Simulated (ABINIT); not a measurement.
# Beyond one shot: MgF2 (Sellaite), part 2 of 3

How far does self-consistency move the gap of MgF2 (Sellaite)?

ABINIT 10.8.3; PBEsol and many-body steps on it, plane waves. Known limits of the many-body steps: not at the basis limit; coarse k mesh.

So far. Step 5 (evGW0, cycle 1): Against G0W0 in ABINIT (2×2×4 mesh, 67 bands, screening to 106.1 eV, Godby-Needs plasmon pole), the gap moves by +0.702 eV. This first cycle still uses the starting levels; it takes the full correction, at all points of the mesh, and its linearised value is 11.367 eV. Step 6 (evGW0, cycle 2): Against the cycle before, the gap moves by −0.084 eV.

## 7. evGW0, cycle 3

Level of this step: evGW0 on PBEsol, plane waves, norm-conserving pseudopotentials (ABINIT).

File run.abi:

```
acell 3*1.0 Angstrom
rprim 
  4.625000000000 0.000000000000 0.000000000000
  0.000000000000 4.625000000000 0.000000000000
  0.000000000000 0.000000000000 3.052000000000
ntypat 2
znucl 12 9
natom 6
typat 1 1 2 2 2 2
xred 
  0.000000000000 0.000000000000 0.000000000000
  0.500000000000 0.500000000000 0.500000000000
  0.303000000000 0.303000000000 0.000000000000
  0.197000000000 0.803000000000 0.500000000000
  0.697000000000 0.697000000000 0.000000000000
  0.803000000000 0.197000000000 0.500000000000
pp_dirpath "pseudos"
pseudos "Mg.upf, F.upf"
ecut 38
ngkpt 2 2 4
nshiftk 1
shiftk 0 0 0
kptopt 1
chksymbreak 0
istwfk *1
occopt 1
irdwfk 1
optdriver 4
nband 67
gwcalctyp 10
ecutsigx 38
symsigma 1
nkptgw 9
kptgw 
  0.0000000000 0.0000000000 0.0000000000
  0.5000000000 0.0000000000 0.0000000000
  0.5000000000 0.5000000000 0.0000000000
  0.0000000000 0.0000000000 0.2500000000
  0.5000000000 0.0000000000 0.2500000000
  0.5000000000 0.5000000000 0.2500000000
  0.0000000000 0.0000000000 0.5000000000
  0.5000000000 0.0000000000 0.5000000000
  0.5000000000 0.5000000000 0.5000000000
bdgw 
  13 30
  13 30
  13 30
  13 30
  13 30
  13 30
  13 30
  13 30
  13 30
ecuteps 3.9
irdscr 1
ppmodel 1
irdqps 1
indata_prefix "in"
outdata_prefix "out"
tmpdata_prefix "tmp"
```

Launch:

```sh
$ OMP_NUM_THREADS=1 mpirun -n 8 abinit run.abi > log
```

The program printed:

```text
.Version 10.8.3 of ABINIT. v10.8.2 released Aug 2026.

 Symmetries : space group P4_2/m n m (#136); Bravais tP (primitive tetrag.)
[... echo of the input left out ...]
== DATASET  1 ==================================================================
-   mpi_nproc: 8, omp_nthreads: 1 (-1 if OMP is not activated)

--- !DatasetInfo
iteration_state: {dtset: 1, }
dimensions: {natom: 6, nkpt: 9, mband: 67, nsppol: 1, nspinor: 1, nspden: 1, mpw: 4960, }
cutoff_energies: {ecut:  38.0, pawecutdg:  -1.0, }
[...]
.  kptgw no:  3; Maximum DeltaE = (   0.000  -0.000) for band index: 17
[...]
.  kptgw no:  8; Maximum DeltaE = (  -0.005  -0.000) for band index: 16
.  kptgw no:  9; Maximum DeltaE = (   0.000  -0.000) for band index: 17

== END DATASET(S) ==============================================================
================================================================================

 -outvars: echo values of variables after computation  --------
           etotal      0.0000000000E+00
            nband          67
             nkpt           9
          spgroup         136
 [... the other variables as echoed above ...]

 Calculation completed.
```

Elapsed: 36 s, on 8 MPI ranks of Arm Neoverse V1, shared host; peak memory 3 GiB; 4.8 min of CPU time.

Numbers from this step:

```
quasiparticle gap on the mesh                         : 11.98 eV
gap of the density functional on the mesh             : 6.970 eV
k of the valence top                                  : 0, 0, 0
k of the conduction bottom                            : 0, 0, 0
least direct quasiparticle gap on the computed points : 11.98 eV
```

Against the cycle before, the gap moves by −0.005 eV.

## 8. Screening, 2×2×4 mesh, 67 bands, screening to 106.1 eV

This step: RPA screening on PBEsol, plane waves, norm-conserving pseudopotentials.

File run.abi:

```
acell 3*1.0 Angstrom
rprim 
  4.625000000000 0.000000000000 0.000000000000
  0.000000000000 4.625000000000 0.000000000000
  0.000000000000 0.000000000000 3.052000000000
ntypat 2
znucl 12 9
natom 6
typat 1 1 2 2 2 2
xred 
  0.000000000000 0.000000000000 0.000000000000
  0.500000000000 0.500000000000 0.500000000000
  0.303000000000 0.303000000000 0.000000000000
  0.197000000000 0.803000000000 0.500000000000
  0.697000000000 0.697000000000 0.000000000000
  0.803000000000 0.197000000000 0.500000000000
pp_dirpath "pseudos"
pseudos "Mg.upf, F.upf"
ecut 38
ngkpt 2 2 4
nshiftk 1
shiftk 0 0 0
kptopt 1
chksymbreak 0
istwfk *1
occopt 1
irdwfk 1
optdriver 3
nband 67
ecuteps 3.9
inclvkb 2
awtr 1
symchi 1
gwcalctyp 10
mbpt_sciss 5.487 eV
nqptdm 1
qptdm 
  0 0 0
indata_prefix "in"
outdata_prefix "out"
tmpdata_prefix "tmp"
```

The program printed:

```text
.Version 10.8.3 of ABINIT. v10.8.2 released Aug 2026.

 Symmetries : space group P4_2/m n m (#136); Bravais tP (primitive tetrag.)
[... echo of the input left out ...]
== DATASET  1 ==================================================================
-   mpi_nproc: 8, omp_nthreads: 1 (-1 if OMP is not activated)

--- !DatasetInfo
iteration_state: {dtset: 1, }
dimensions: {natom: 6, nkpt: 9, mband: 67, nsppol: 1, nspinor: 1, nspden: 1, mpw: 4960, }
cutoff_energies: {ecut:  38.0, pawecutdg:  -1.0, }
electrons: {nelect:   4.80000000E+01, charge:   0.00000000E+00, occopt:   1.00000000E+00, tsmear:   1.00000000E-02, }

 SCREENING: Calculation of the susceptibility and dielectric matrices

 Based on a program developped by R.W. Godby, V. Olevano, G. Onida, and L. Reining.
 Incorporated in ABINIT by V. Olevano, G.-M. Rignanese, and M. Torrent.
.Using double precision arithmetic ; gwpc =  8

[... cell and pseudopotentials left out ...]
--------------------------------------------------------------------------------

 ==== K-mesh for the wavefunctions ====
 Number of points in the irreducible wedge :     9
[... list of points left out ...]
 Together with 16 symmetry operations and time-reversal symmetry
 yields    16 points in the full Brillouin Zone.

 ==== Q-mesh for the screening function ====
 Number of points in the irreducible wedge :     9
[... list of points left out ...]
 Together with 16 symmetry operations and time-reversal symmetry
 yields    16 points in the full Brillouin Zone.

 setmesh: FFT mesh size selected  =    32x   32x   24
          total number of points  =        24576

 vcoul_init : cutoff-mode = AUXILIARY_FUNCTION
 q-points for optical limit:   1
     1)      0.000010    0.000020    0.000030

 Dielectric matrix will be calculated only for some
 selected q points provided by the user through the input variables
 nqptdm and qptdm

- screening: taking advantage of time-reversal symmetry
- Maximum band index for partially occupied states nbvw = 24
- Remaining bands to be divided among processors   nbcw = 43
- Number of bands treated by each node ~5

 rdqps: reading QP wavefunctions of the previous step
        looking for file in_QPS
 file not found, 1st iteration initialized with KS eigenelements

 screening : performing a first self-consistency
 update of the energies in W by a scissor operator
 applying a scissor operator of [eV] :   5.487

 Number of electrons calculated from density =   48.0000; Expected =   48.0000
 average of density, n =  0.108952
 r_s =    1.2988
 omega_plasma =   31.8401 [eV]

 calculating chi0 at frequencies [eV] :
  1    0.000000E+00    0.000000E+00
  2    0.000000E+00    3.184006E+01

--------------------------------------------------------------------------------
  q-point number  1        q = ( 0.000000, 0.000000, 0.000000) [r.l.u.]
--------------------------------------------------------------------------------
[... chi0 elements left out ...]
 For q-point:  0.000010 0.000020 0.000030
  dielectric constant =   1.7184
  dielectric constant without local fields =   1.7670

  Average fulfillment of the sum rule on Im[epsilon] for q-point    1 :     33.05  [%]
[... wings left out ...]
== END DATASET(S) ==============================================================
================================================================================

 -outvars: echo values of variables after computation  --------
           etotal      0.0000000000E+00
            nband          67
             nkpt           9
          spgroup         136
 [... the other variables as echoed above ...]

 Calculation completed.
```

The job ended after 6.5 s (8 MPI ranks; peak memory 1.7 GiB).

This step gave:

```
ε∞ with local fields, on this mesh, along the program's q direction : 1.718
the same without local fields                                       : 1.767
plasma frequency                                                    : 31.84 eV
plane waves in the screening matrix                                 : 161
```

This screening uses the functional's bands under a rigid shift, the mean opening of the cycle before.

## 9. Screening, 2×2×4 mesh, 67 bands, screening to 106.1 eV

This step: RPA screening on PBEsol from quasiparticle energies, plane waves, norm-conserving pseudopotentials.

Changes to run.abi since step 8:

```diff
@@ -33,7 +33,14 @@
 symchi 1
+irdqps 1
 gwcalctyp 10
-mbpt_sciss 5.487 eV
-nqptdm 1
+nqptdm 8
 qptdm 
-  0 0 0
+  0.5000000000 0.0000000000 0.0000000000
+  0.5000000000 0.5000000000 0.0000000000
+  0.0000000000 0.0000000000 0.2500000000
+  0.5000000000 0.0000000000 0.2500000000
+  0.5000000000 0.5000000000 0.2500000000
+  0.0000000000 0.0000000000 0.5000000000
+  0.5000000000 0.0000000000 0.5000000000
+  0.5000000000 0.5000000000 0.5000000000
 indata_prefix "in"
```

File mrgscr.stdin:

```
2
merged
q0_SCR
out_SCR
1
```

Launch:

```sh
$ OMP_NUM_THREADS=1 mpirun -n 8 abinit run.abi > log; mrgscr < mrgscr.stdin
```

The program printed:

```text
.Version 10.8.3 of ABINIT. v10.8.2 released Aug 2026.

 Symmetries : space group P4_2/m n m (#136); Bravais tP (primitive tetrag.)
[... echo of the input left out ...]
== DATASET  1 ==================================================================
-   mpi_nproc: 8, omp_nthreads: 1 (-1 if OMP is not activated)

--- !DatasetInfo
iteration_state: {dtset: 1, }
dimensions: {natom: 6, nkpt: 9, mband: 67, nsppol: 1, nspinor: 1, nspden: 1, mpw: 4960, }
cutoff_energies: {ecut:  38.0, pawecutdg:  -1.0, }
[...]
q-point number  1        q = ( 0.500000, 0.000000, 0.000000) [r.l.u.]
--------------------------------------------------------------------------------
[... chi0 elements left out ...]
  Average fulfillment of the sum rule on Im[epsilon] for q-point    2 :     40.13  [%]

--------------------------------------------------------------------------------
  q-point number  2        q = ( 0.500000, 0.500000, 0.000000) [r.l.u.]
--------------------------------------------------------------------------------
[... chi0 elements left out ...]
  Average fulfillment of the sum rule on Im[epsilon] for q-point    3 :     37.72  [%]

 [... 6 further q-points ...]
```

Wall time 8.6 s (8 MPI ranks); peak memory 1.4 GiB.

This step gave:

```yaml
plasma_frequency: 31.84 eV
plane_waves_in_the_screening_matrix: 161
```

This screening reads the quasiparticle levels of the cycle before.

## 10. evGW, cycle 1

This step: evGW on PBEsol, plane waves, norm-conserving pseudopotentials.

Changes to run.abi since step 9:

```diff
@@ -27,12 +27,10 @@
 irdwfk 1
-optdriver 3
+optdriver 4
 nband 67
-ecuteps 3.9
-inclvkb 2
-awtr 1
-symchi 1
-irdqps 1
 gwcalctyp 10
-nqptdm 8
-qptdm 
+ecutsigx 38
+symsigma 1
+nkptgw 9
+kptgw 
+  0.0000000000 0.0000000000 0.0000000000
   0.5000000000 0.0000000000 0.0000000000
@@ -45,2 +43,16 @@
   0.5000000000 0.5000000000 0.5000000000
+bdgw 
+  13 30
+  13 30
+  13 30
+  13 30
+  13 30
+  13 30
+  13 30
+  13 30
+  13 30
+ecuteps 3.9
+irdscr 1
+ppmodel 1
+irdqps 1
 indata_prefix "in"
```

Launch:

```sh
$ OMP_NUM_THREADS=1 mpirun -n 8 abinit run.abi > log
```

The program printed:

```text
.Version 10.8.3 of ABINIT. v10.8.2 released Aug 2026.

 Symmetries : space group P4_2/m n m (#136); Bravais tP (primitive tetrag.)
[... echo of the input left out ...]
== DATASET  1 ==================================================================
-   mpi_nproc: 8, omp_nthreads: 1 (-1 if OMP is not activated)

--- !DatasetInfo
iteration_state: {dtset: 1, }
dimensions: {natom: 6, nkpt: 9, mband: 67, nsppol: 1, nspinor: 1, nspden: 1, mpw: 4960, }
cutoff_energies: {ecut:  38.0, pawecutdg:  -1.0, }
[...]
.  kptgw no:  3; Maximum DeltaE = (  -0.489  -0.000) for band index:  1
[...]
.  kptgw no:  8; Maximum DeltaE = (  -0.480  -0.000) for band index:  1
.  kptgw no:  9; Maximum DeltaE = (  -0.487  -0.000) for band index:  1

== END DATASET(S) ==============================================================
================================================================================

 -outvars: echo values of variables after computation  --------
           etotal      0.0000000000E+00
            nband          67
             nkpt           9
          spgroup         136
 [... the other variables as echoed above ...]

 Calculation completed.
```

Run time: 36 s. Hardware: 8 MPI ranks; peak memory 3 GiB; 4.8 min of CPU time.

Numbers from this step:

| Quantity | Value |
| --- | --- |
| quasiparticle gap on the mesh | 12.84 eV |
| gap of the density functional on the mesh | 6.970 eV |
| k of the valence top | 0, 0, 0 |
| k of the conduction bottom | 0, 0, 0 |
| least direct quasiparticle gap on the computed points | 12.84 eV |

Against G0W0 in ABINIT (2×2×4 mesh, 67 bands, screening to 106.1 eV, Godby-Needs plasmon pole), the gap moves by +1.474 eV.

## 11. Screening, 2×2×4 mesh, 67 bands, screening to 106.1 eV

This step: RPA screening on PBEsol, plane waves, norm-conserving pseudopotentials.

File run.abi:

```
acell 3*1.0 Angstrom
rprim 
  4.625000000000 0.000000000000 0.000000000000
  0.000000000000 4.625000000000 0.000000000000
  0.000000000000 0.000000000000 3.052000000000
ntypat 2
znucl 12 9
natom 6
typat 1 1 2 2 2 2
xred 
  0.000000000000 0.000000000000 0.000000000000
  0.500000000000 0.500000000000 0.500000000000
  0.303000000000 0.303000000000 0.000000000000
  0.197000000000 0.803000000000 0.500000000000
  0.697000000000 0.697000000000 0.000000000000
  0.803000000000 0.197000000000 0.500000000000
pp_dirpath "pseudos"
pseudos "Mg.upf, F.upf"
ecut 38
ngkpt 2 2 4
nshiftk 1
shiftk 0 0 0
kptopt 1
chksymbreak 0
istwfk *1
occopt 1
irdwfk 1
optdriver 3
nband 67
ecuteps 3.9
inclvkb 2
awtr 1
symchi 1
gwcalctyp 10
mbpt_sciss 6.387 eV
nqptdm 1
qptdm 
  0 0 0
indata_prefix "in"
outdata_prefix "out"
tmpdata_prefix "tmp"
```

The program printed:

```text
.Version 10.8.3 of ABINIT. v10.8.2 released Aug 2026.

 Symmetries : space group P4_2/m n m (#136); Bravais tP (primitive tetrag.)
[... echo of the input left out ...]
== DATASET  1 ==================================================================
-   mpi_nproc: 8, omp_nthreads: 1 (-1 if OMP is not activated)

--- !DatasetInfo
iteration_state: {dtset: 1, }
dimensions: {natom: 6, nkpt: 9, mband: 67, nsppol: 1, nspinor: 1, nspden: 1, mpw: 4960, }
cutoff_energies: {ecut:  38.0, pawecutdg:  -1.0, }
[...]
[... chi0 elements left out ...]
 For q-point:  0.000010 0.000020 0.000030
  dielectric constant =   1.6917
  dielectric constant without local fields =   1.7374

  Average fulfillment of the sum rule on Im[epsilon] for q-point    1 :     33.86  [%]
[... wings left out ...]
== END DATASET(S) ==============================================================
================================================================================

 -outvars: echo values of variables after computation  --------
           etotal      0.0000000000E+00
            nband          67
             nkpt           9
          spgroup         136
 [... the other variables as echoed above ...]

 Calculation completed.
```

Wall time 6.5 s (8 MPI ranks); peak memory 1.7 GiB; 51 s of CPU time.

Numbers from this step:

- ε∞ with local fields, on this mesh, along the program's q direction: 1.692
- the same without local fields: 1.737
- plasma frequency: 31.84 eV
- plane waves in the screening matrix: 161

This screening uses the functional's bands under a rigid shift, the mean opening of the cycle before.

## 12. Screening, 2×2×4 mesh, 67 bands, screening to 106.1 eV

This step: RPA screening on PBEsol from quasiparticle energies, plane waves, norm-conserving pseudopotentials.

Changes to run.abi since step 11:

```diff
@@ -33,7 +33,14 @@
 symchi 1
+irdqps 1
 gwcalctyp 10
-mbpt_sciss 6.387 eV
-nqptdm 1
+nqptdm 8
 qptdm 
-  0 0 0
+  0.5000000000 0.0000000000 0.0000000000
+  0.5000000000 0.5000000000 0.0000000000
+  0.0000000000 0.0000000000 0.2500000000
+  0.5000000000 0.0000000000 0.2500000000
+  0.5000000000 0.5000000000 0.2500000000
+  0.0000000000 0.0000000000 0.5000000000
+  0.5000000000 0.0000000000 0.5000000000
+  0.5000000000 0.5000000000 0.5000000000
 indata_prefix "in"
```

mrgscr.stdin is that of step 9.

Launch:

```sh
$ OMP_NUM_THREADS=1 mpirun -n 8 abinit run.abi > log; mrgscr < mrgscr.stdin
```

The program printed:

```text
.Version 10.8.3 of ABINIT. v10.8.2 released Aug 2026.

 Symmetries : space group P4_2/m n m (#136); Bravais tP (primitive tetrag.)
[... echo of the input left out ...]
== DATASET  1 ==================================================================
-   mpi_nproc: 8, omp_nthreads: 1 (-1 if OMP is not activated)

--- !DatasetInfo
iteration_state: {dtset: 1, }
dimensions: {natom: 6, nkpt: 9, mband: 67, nsppol: 1, nspinor: 1, nspden: 1, mpw: 4960, }
cutoff_energies: {ecut:  38.0, pawecutdg:  -1.0, }
[...]
q-point number  1        q = ( 0.500000, 0.000000, 0.000000) [r.l.u.]
--------------------------------------------------------------------------------
[... chi0 elements left out ...]
  Average fulfillment of the sum rule on Im[epsilon] for q-point    2 :     40.89  [%]

--------------------------------------------------------------------------------
  q-point number  2        q = ( 0.500000, 0.500000, 0.000000) [r.l.u.]
--------------------------------------------------------------------------------
[... chi0 elements left out ...]
  Average fulfillment of the sum rule on Im[epsilon] for q-point    3 :     38.40  [%]

 [... 6 further q-points ...]
```

Elapsed: 8.6 s, on 8 MPI ranks; peak memory 1.4 GiB.

This step gave:

| Quantity | Value |
| --- | --- |
| plasma frequency | 31.84 eV |
| plane waves in the screening matrix | 161 |

This screening reads the quasiparticle levels of the cycle before.

## 13. evGW, cycle 2

This step: evGW on PBEsol, plane waves, norm-conserving pseudopotentials.

Changes to run.abi since step 12:

```diff
@@ -27,12 +27,10 @@
 irdwfk 1
-optdriver 3
+optdriver 4
 nband 67
-ecuteps 3.9
-inclvkb 2
-awtr 1
-symchi 1
-irdqps 1
 gwcalctyp 10
-nqptdm 8
-qptdm 
+ecutsigx 38
+symsigma 1
+nkptgw 9
+kptgw 
+  0.0000000000 0.0000000000 0.0000000000
   0.5000000000 0.0000000000 0.0000000000
@@ -45,2 +43,16 @@
   0.5000000000 0.5000000000 0.5000000000
+bdgw 
+  13 30
+  13 30
+  13 30
+  13 30
+  13 30
+  13 30
+  13 30
+  13 30
+  13 30
+ecuteps 3.9
+irdscr 1
+ppmodel 1
+irdqps 1
 indata_prefix "in"
```

Launch:

```sh
$ OMP_NUM_THREADS=1 mpirun -n 8 abinit run.abi > log
```

The program printed:

```text
.Version 10.8.3 of ABINIT. v10.8.2 released Aug 2026.

 Symmetries : space group P4_2/m n m (#136); Bravais tP (primitive tetrag.)
[... echo of the input left out ...]
== DATASET  1 ==================================================================
-   mpi_nproc: 8, omp_nthreads: 1 (-1 if OMP is not activated)

--- !DatasetInfo
iteration_state: {dtset: 1, }
dimensions: {natom: 6, nkpt: 9, mband: 67, nsppol: 1, nspinor: 1, nspden: 1, mpw: 4960, }
cutoff_energies: {ecut:  38.0, pawecutdg:  -1.0, }
[...]
.  kptgw no:  3; Maximum DeltaE = (   0.028   0.000) for band index: 11
[...]
.  kptgw no:  8; Maximum DeltaE = (   0.028  -0.000) for band index: 11
.  kptgw no:  9; Maximum DeltaE = (   0.027  -0.000) for band index:  9

== END DATASET(S) ==============================================================
================================================================================

 -outvars: echo values of variables after computation  --------
           etotal      0.0000000000E+00
            nband          67
             nkpt           9
          spgroup         136
 [... the other variables as echoed above ...]

 Calculation completed.
```

It took 36 s on 8 MPI ranks; peak memory 3 GiB; 4.8 min of CPU time.

Numbers from this step:

| Property | Result |
| --- | --- |
| quasiparticle gap on the mesh | 12.94 eV |
| gap of the density functional on the mesh | 6.970 eV |
| k of the valence top | 0, 0, 0 |
| k of the conduction bottom | 0, 0, 0 |
| least direct quasiparticle gap on the computed points | 12.94 eV |

Against the cycle before, the gap moves by +0.101 eV.

(Continued in part 3 of 3.)

[Paths, hosts, dates, memory and timing lines, banners, echoed tables and standing remarks are left out of the program output.]

[Logs are printed without paths, hosts, clocks, repeated set-up lines and the standing remarks that a program may print on its own settings, such as how far it seeks lower states.]

[Runs of the session that timed out or met a known fault of the program may be left out.]

[Hosts, paths, dates, database ids (printed as entryN), source tags and the programs' standing remarks are cut or masked in the printed files.]

[G0W0 gaps are taken among the corrected bands and points alone; a level outside them can change the order at an edge.]

[Where the unnamed code stands beside ABINIT at settings called matched, ABINIT's density can come from a denser mesh and the files from another edition; pairs whose starting gaps differed by over 0.03 eV were left out, so agreement reads better than it is.]
